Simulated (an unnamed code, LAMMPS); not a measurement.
## Molecular dynamics of glassy 32SiO2-46B2O3-11MgO-11CaO (mol %) (137 atoms)

How do the atoms of glassy 32SiO2-46B2O3-11MgO-11CaO (mol %) (137 atoms) move, and what local order do they keep?

Main program and level: unnamed code; Kohn-Sham DFT, PBE, PAW (set soft_2), plane waves.

**1. The starting structure**

The cell holds 137 atoms: 12 Si, 34 B, 4 Mg, 4 Ca and 83 O. Cell: a = 11.558 Å, b = 11.558 Å, c = 11.558 Å, α = 90.0°, β = 90.0°, γ = 90.0°. 137 atoms (12 Si, 34 B, 4 Mg, 4 Ca, 83 O) placed at random at 2.18 g/cm³, melted at 3000 K for 20 ps at fixed volume with the Buckingham and Coulomb pair potential of Guillot and Sator (Geochim. Cosmochim. Acta 71, 1249 (2007)) with the boron terms of Wang et al. (J. Non-Cryst. Solids 498, 294 (2018)). Quenched from 3000 K to 300 K at 10 K/ps and fixed volume, held 10 ps at zero pressure.

Limits known from the start: The quench rate of 10 K/ps is orders of magnitude faster than experiment, which tends to freeze in extra defects. The starting topology of bonds comes from the classical model, and needn't be the one that DFT or experiment would give. Sampling is at Γ alone, for a cell whose shortest periodic width is 12 Å.

**2. The classical run that made the cell**

A classical potential supplies the starting structure, since it reaches far longer times than DFT.

This step: classical MD, Buckingham and Coulomb pair potential of Guillot and Sator (Geochim. Cosmochim. Acta 71, 1249 (2007)) with the boron terms of Wang et al. (J. Non-Cryst. Solids 498, 294 (2018)) (LAMMPS 22 Jul 2025 - Update 4).

The input, in.lmp:

```
# melt-quench of Si12B34Mg4Ca4O83
units metal
atom_style charge
boundary p p p
region box block 0 12.0359 0 12.0359 0 12.0359
create_box 5 box
mass 1 28.0850   # Si
mass 2 10.8100   # B
mass 3 24.3050   # Mg
mass 4 40.0780   # Ca
mass 5 15.9990   # O
create_atoms 1 random 12 37743 NULL overlap 1.5 maxtry 2000
create_atoms 2 random 34 37750 NULL overlap 1.5 maxtry 2000
create_atoms 3 random 4 37757 NULL overlap 1.5 maxtry 2000
create_atoms 4 random 4 37764 NULL overlap 1.5 maxtry 2000
create_atoms 5 random 83 37771 NULL overlap 1.5 maxtry 2000
pair_style buck/coul/long 9.0
pair_coeff * * 0.0 1.0 0.0
pair_coeff 1 5 50306.10 0.161 46.2978   # Si-O
pair_coeff 2 5 206941.81 0.124 35.0018   # B-O
pair_coeff 3 5 32652.64 0.178 27.281   # Mg-O
pair_coeff 4 5 155667.70 0.178 42.2597   # Ca-O
pair_coeff 5 5 9022.79 0.265 85.0921   # O-O
pair_coeff 2 2 484.40 0.35 0.0   # B-B
pair_coeff 1 2 337.70 0.29 0.0   # Si-B
set type 1 charge 1.89
set type 2 charge 1.4175
set type 3 charge 0.945
set type 4 charge 0.945
set type 5 charge -0.945
kspace_style pppm 1.0e-4
neigh_modify delay 0 every 1 check yes
thermo_style custom step time temp pe press density
thermo_modify norm yes
# [... 17 lines left out ...]
fix md all nvt temp 3000 300 0.1
run 270000 post no
unfix md
thermo 3333
fix md all npt temp 300 300 0.1 iso 0 0 1
run 10000 post no
unfix md
write_dump all custom glass.dump id type xs ys zs modify sort id
```

Command:

```sh
$ lmp -in in.lmp -log none -nocite
```

Numbers of over 12 decimals in the logs are rounded to 6 here.

The log of the run:

```text
LAMMPS (22 Jul 2025 - Update 4)
Created orthogonal box = (0 0 0) to (12.0359 12.0359 12.0359)
Created 12 atoms
Created 34 atoms
Created 4 atoms
Created 4 atoms
Created 83 atoms
PPPM initialization ...
  G vector (1/distance) = 0.3261271
  grid = 10 10 10
  estimated relative force accuracy = 6.6918602e-05
   Step          Time           Temp          PotEng         Press         Density
         0   0              0              1.4664012      1348540.1      2.1809742
       100   0.1            0             -10.884354     -34494.843      2.1809742
       122   0.122          0             -10.949942     -39896.776      2.1809742
Minimization stats:
  Stopping criterion = energy tolerance
  Energy initial, next-to-last, final =
       1.4664012126203  -10.9490613880694  -10.9499419853392
  Force two-norm initial, final = 587.96576 4.6560249
  Iterations, force evaluations = 122 200
   Step          Time           Temp          PotEng         Press         Density
         0   0              3000          -10.949942     -7588.9165      2.1809742
       500   0.5            2772.6258     -10.665131     -7966.5712      2.1809742
      1000   1              2939.7643     -10.719377      15650.131      2.1809742
   Step          Time           Temp          PotEng         Press         Density
      1000   1              2939.7643     -10.719377      15650.131      2.1809742
      3333   3.333          3266.5443     -10.742684      7977.2096      2.1809742
      6666   6.666          2811.5124     -10.705715      9291.4319      2.1809742
      9999   9.999          3192.3102     -10.701864     -1387.5135      2.1809742
     13332   13.332         2867.8634     -10.676003      10725.863      2.1809742
     16665   16.665         2943.5773     -10.702876     -30681.913      2.1809742
[... 2 lines left out ...]
   Step          Time           Temp          PotEng         Press         Density
[... 12 lines left out ...]
   Step          Time           Temp          PotEng         Press         Density
[... 1 line left out ...]
    293304   293.304        301.72625     -11.19965       456.5656       2.4609141
    296637   296.637        299.58248     -11.203832     -5103.4587      2.4602173
    299970   299.97         292.35975     -11.198266     -1419.2588      2.4691249
    301000   301            255.71935     -11.205554     -7090.3102      2.4626415
```

**3. Single point at the start**

The forces at the start show how far the geometry lies from a minimum of this functional.

The input, input.yaml:

```yaml
crystal:
  lattice:
    - [11.55833, 0.0, 0.0]
    - [0.0, 11.55833, 0.0]
    - [0.0, 0.0, 11.55833]
  atoms:
    - { symbol: Si, position: [0.97946, 0.15156, 0.69112] }
    - { symbol: Si, position: [0.0456, 0.79588, 0.26593] }
    - { symbol: Si, position: [0.59441, 0.12663, 0.6769] }
    - { symbol: Si, position: [0.97956, 0.59272, 0.8343] }
    - { symbol: Si, position: [0.43647, 0.74801, 0.29962] }
    - { symbol: Si, position: [0.68548, 0.77538, 0.66572] }
    - { symbol: Si, position: [0.14675, 0.1346, 0.27587] }
    - { symbol: Si, position: [0.64072, 0.46147, 0.04609] }
    - { symbol: Si, position: [0.50191, 0.12046, 0.16361] }
    - { symbol: Si, position: [0.27043, 0.35983, 0.2595] }
    - { symbol: Si, position: [0.38214, 0.65321, 0.95216] }
    - { symbol: Si, position: [0.82934, 0.06019, 0.01461] }
    - { symbol: B, position: [0.73286, 0.60231, 0.85776] }
    - { symbol: B, position: [0.85783, 0.31062, 0.00452] }
    - { symbol: B, position: [0.33902, 0.98364, 0.32058] }
    - { symbol: B, position: [0.38255, 0.08797, 0.55023] }
    - { symbol: B, position: [0.78537, 0.86726, 0.41226] }
    - { symbol: B, position: [0.69461, 0.23509, 0.30817] }
    - { symbol: B, position: [0.02277, 0.00198, 0.89363] }
    - { symbol: B, position: [0.69815, 0.30057, 0.53412] }
    - { symbol: B, position: [0.30669, 0.75514, 0.65041] }
    - { symbol: B, position: [0.21665, 0.34745, 0.92813] }
    - { symbol: B, position: [0.93904, 0.0221, 0.20012] }
    - { symbol: B, position: [0.60052, 0.98691, 0.96845] }
    - { symbol: B, position: [0.43428, 0.30653, 0.01198] }
    - { symbol: B, position: [0.25721, 0.02828, 0.97167] }
    - { symbol: B, position: [0.79095, 0.49015, 0.61933] }
    - { symbol: B, position: [0.06327, 0.41094, 0.38135] }
    - { symbol: B, position: [0.65824, 0.79879, 0.22256] }
    - { symbol: B, position: [0.79184, 0.97947, 0.62873] }
    - { symbol: B, position: [0.15245, 0.74673, 0.49252] }
    - { symbol: B, position: [0.70939, 0.57647, 0.24102] }
    [... 99 atom lines left out ...]
    - { symbol: O, position: [0.52854, 0.9246, 0.89124] }
    - { symbol: O, position: [0.93626, 0.29407, 0.10488] }
    - { symbol: O, position: [0.92285, 0.27845, 0.71963] }
    - { symbol: O, position: [0.4698, 0.37448, 0.52429] }
    - { symbol: O, position: [0.51318, 0.70413, 0.40697] }
    - { symbol: O, position: [0.00486, 0.71062, 0.7713] }
kpoints:
  mp_grid: { grid: [1, 1, 1] }
hamiltonian:
  xc: pbe
scf:
  occupations: { method: gaussian, width: 0.05 }
output:
  forces: true
```

Command:

```sh
$ dft run input.yaml --threads 4 --pin off --max-ram 8192MiB --backend cpu --events-out ev --progress --plain --runs-dir out
```

The log of the run:

```text
Engine: dft, aarch64-unknown-linux-gnu
Pseudopotentials: kind: paw
Pseudopotential: Si, paw, valence charge 4, recommended cutoff 420 eV (normal), Si.paw
Pseudopotential: B, paw, valence charge 3, recommended cutoff 420 eV (normal), B.paw
Pseudopotential: Mg, paw, valence charge 10, recommended cutoff 420 eV (normal), Mg.paw
Pseudopotential: Ca, paw, valence charge 10, recommended cutoff 420 eV (normal), Ca.paw
Pseudopotential: O, paw, valence charge 6, recommended cutoff 420 eV (normal), O.paw
[... 5 lines on functional and potentials left out ...]
Crystal: 137 atoms, lattice volume = 1544.135 Å³
Basis set: ecut = 420 eV, 30215 PW (Γ), exchange–correlation on 160×160×160 points (8 copies of the dense FFT grid, shifted against one another)
Bands: 501, of which v1, the nominal top of the filled ones, is band 364 counted from 1 (363 counted from 0)
Symmetry: 1 space group operations
Space group: P1 (ITA 1), of the structure as read, at distance tolerance 1.2e-4 Å
k-points: 1
[... 11 lines on functional and potentials left out ...]
Initial density: superposition of atomic densities (neutral atoms: chi_scale 0, normalization atom), corrected by the library's trained network
Initial wavefunctions: pseudopotential atomic-orbital guess
Functional: x = pbe(κ = 0.804, μ = 0.219515), c = pbe(β = 0.066725)
SCF iter   1: F=—  HF=-75111.616120 eV  |F-HF|=—  |Δ(HF+E_count)|=         —  Δρ=3.87e-3  dr2=3.17e-1  ethr=1.77e-3  ⟨swp⟩=7.0  Hψ=2472  notcnv=0  defer=84
preconditioner: auto → Resta (q_TF=auto, 2.407 Å⁻¹)  ε∞=3.3  [insulator: Δε(μ)=3.565 eV  Ē_g=16.347 eV  σ=0.050 eV  W_gap=1.00  n_scr=364 (ndim 8)  ℏωp=24.8 eV  f_vac=0.138  D(μ)=0.00/eV (n_scr^D=0)  ε∞_Penn≈3.3]
SCF iter   2: F=—  HF=-75111.577837 eV  |F-HF|=—  |Δ(HF+E_count)|=   3.83e-2  Δρ=1.97e-3  dr2=6.63e-2  ethr=4.35e-5  ⟨swp⟩=2.0  Hψ=832  notcnv=0  defer=108
SCF iter   3: F=—  HF=-75111.571792 eV  |F-HF|=—  |Δ(HF+E_count)|=   6.05e-3  Δρ=8.03e-4  dr2=1.69e-2  ethr=9.11e-6  ⟨swp⟩=2.0  Hψ=622  notcnv=0  defer=29
automatic band count: iteration 3 solves 422 bands in place of 501: the levels show a gap, and the empty bands left out lie too high to hold charge; the band table lists the bands solved (type scf.n_extra_bands for more)
SCF iter   4: F=—  HF=-75111.568966 eV  |F-HF|=—  |Δ(HF+E_count)|=   2.83e-3  Δρ=2.91e-4  dr2=1.62e-3  ethr=2.32e-6  ⟨swp⟩=2.0  Hψ=622  notcnv=0  defer=29
SCF iter   5: F=—  HF=-75111.568873 eV  |F-HF|=—  |Δ(HF+E_count)|=   9.34e-5  Δρ=1.72e-4  dr2=4.25e-4  ethr=2.23e-7  ⟨swp⟩=3.0  Hψ=711  notcnv=0  defer=29
SCF iter   6: F=—  HF=-75111.568849 eV  |F-HF|=—  |Δ(HF+E_count)|=   2.41e-5  Δρ=5.66e-5  dr2=4.85e-5  ethr=5.83e-8  ⟨swp⟩=3.0  Hψ=637  notcnv=0  defer=29
SCF iter   7: F=—  HF=-75111.568762 eV  |F-HF|=—  |Δ(HF+E_count)|=   8.72e-5  Δρ=2.14e-5  dr2=7.83e-6  ethr=6.66e-9  ⟨swp⟩=3.0  Hψ=784  notcnv=0  defer=52
SCF iter   8: F=—  HF=-75111.568766 eV  |F-HF|=—  |Δ(HF+E_count)|=   4.19e-6  Δρ=1.24e-5  dr2=2.18e-6  ethr=1.08e-9  ⟨swp⟩=2.0  Hψ=635  notcnv=0  defer=52
SCF iter   9: F=—  HF=-75111.568766 eV  |F-HF|=—  |Δ(HF+E_count)|=   5.15e-8  Δρ=3.39e-6  dr2=1.87e-7  ethr=2.99e-10  ⟨swp⟩=2.0  Hψ=758  notcnv=0  defer=51
SCF iter  10: F=-75111.568766 eV  HF=-75111.568766 eV  |F-HF|=5.30e-8  |Δ(HF+E_count)|=   1.39e-7  Δρ=2.70e-6  dr2=9.35e-8  ethr=1.37e-11  ⟨swp⟩=4.0  Hψ=1497  notcnv=0
SCF 1 converged in 10 iterations: F = -75111.568766 eV  dr2 = 9.35e-8
  greatest PAW one-centre occupation: 1.000 electrons in one spin orbital (limit 2), on the Mg atom at site 46 (counted from 0), in its partial waves of l = 0
SCF converged after 10 iterations
Free energy (F): -75111.568766 eV
Harris-Foulkes:  -75111.568766 eV  (|F-HF|=5.30e-8)
Internal energy: -75111.568766 eV  (E = F + TS)
E sigma→0 (E₀):  -75111.568766 eV
Fermi energy:    6.273111 eV
--- Per-component energies (eV) ---
  E_band       = -4856.995197
  E_kinetic    = 18275.559464
  E_local      = -55404.373849  (includes V_loc(G=0)·N_el)
  E_nonlocal   = 5298.501494
  E_hartree    = 20493.359120
  E_xc         = -8519.580416
  E_vxc        = -10475.558189  (∫ρ·V_xc dr)
  E_paw        = -26620.592581  (= ΣΔE_a)
  E_vpaw       = -3538.071520  (= ΣTr[D̂ρ^β])
  E_aug_tail   = 0.212027  (compensation charges beyond the density's cutoff)
  E_ewald      = -28634.654025
  E_smearing   = -0.000000  (= −TS)
  E_closure    = -0.000000  (closes the sum)
  Σ components = -75111.568766   (vs F -75111.568766, Δ=0.00e0)
--- Forces (eV/Å), atoms counted from 1 ---
  atom   1  Si    -2.02148957    -2.32009593     0.68934138
  atom   2  Si    -1.03459061     0.36448240    -2.11287748
  atom   3  Si     0.10150242    -0.36345031     1.13389166
  atom   4  Si    -0.47176245    -0.60615356     4.82017923
  atom   5  Si     2.26176672     0.27979479    -0.16307909
  atom   6  Si    -0.78105014    -1.32177087     0.72769355
  atom   7  Si     2.38545710    -1.69976174     2.07308143
  atom   8  Si     0.81582362     0.33583959     0.84295844
  atom   9  Si     0.52428137    -0.14835667     2.48264372
  atom  10  Si     0.51353137     2.12093138     3.77484457
  atom  11  Si     0.76166688     0.22892659    -1.36421960
  atom  12  Si    -0.32633252     0.89990935     1.48578953
  atom  13  B      0.95696357    -0.55201541    -2.17096411
  atom  14  B     -0.92461114    -0.17040492     0.60896885
[...]
atom 136  O     -1.23308952     0.92589376     0.53315930
  atom 137  O      0.57062661     0.79237169    -1.23169715
  max |Σ_I F_I| component: 1.09e-4 eV/Å
```

Run time: 18 s. Hardware: 4 threads of Arm Neoverse V2, shared host; peak memory 2.3 GiB; 68 s of CPU time.

Reading the cycles: dr2 is the Hartree energy of the density residual (eV), the measure of convergence; HF is the Harris–Foulkes estimate of the energy, which meets the free energy F at convergence.

Numbers from this run:

- free energy: -75111.5688 eV
- free energy per atom: -548.2596 eV/atom
- SCF cycles: 10
- r.m.s. force component: 1.165 eV/Å
- longest force: 5.029 eV/Å
- Fermi energy: 6.273 eV

The r.m.s. force component of 1.2 eV/Å sets the starting point.

Neighbours are counted within 1.83 Å (O-B), 2.12 Å (O-Si), 3.08 Å (O-Ca), 2.48 Å (O-Mg).

Length of the force by element and coordination:

```csv
element,coordination,atoms,mean length of the force (eV/Å),spread,least,most
B,all,34,2.35,1.07,0.788,5.03
B,3,27,2.40,1.13,0.788,5.03
B,4,7,2.16,0.743,1.12,3.12
Ca,all,4,0.847,0.529,0.250,1.63
Ca,6,1,0.250,0,0.250,0.250
Ca,8,3,1.05,0.463,0.499,1.63
Mg,all,4,0.769,0.175,0.577,1.03
Mg,4,1,0.830,0,0.830,0.830
Mg,5,1,0.577,0,0.577,0.577
Mg,6,2,0.835,0.192,0.643,1.03
O,all,83,1.47,0.792,0.213,4.04
O,2,44,1.48,0.848,0.213,4.04
O,3,36,1.40,0.701,0.374,3.00
O,4,3,2.02,0.743,1.20,3.00
Si,all,12,2.55,1.16,1.20,4.88
```

(Continued in part 2 of 3.)

[Logs are printed without paths, hosts, clocks, repeated set-up lines and the standing remarks that a program may print on its own settings, such as how far it seeks lower states.]

[Hosts, paths, dates, database ids (printed as entryN), source tags and the programs' standing remarks are cut or masked in the printed files.]
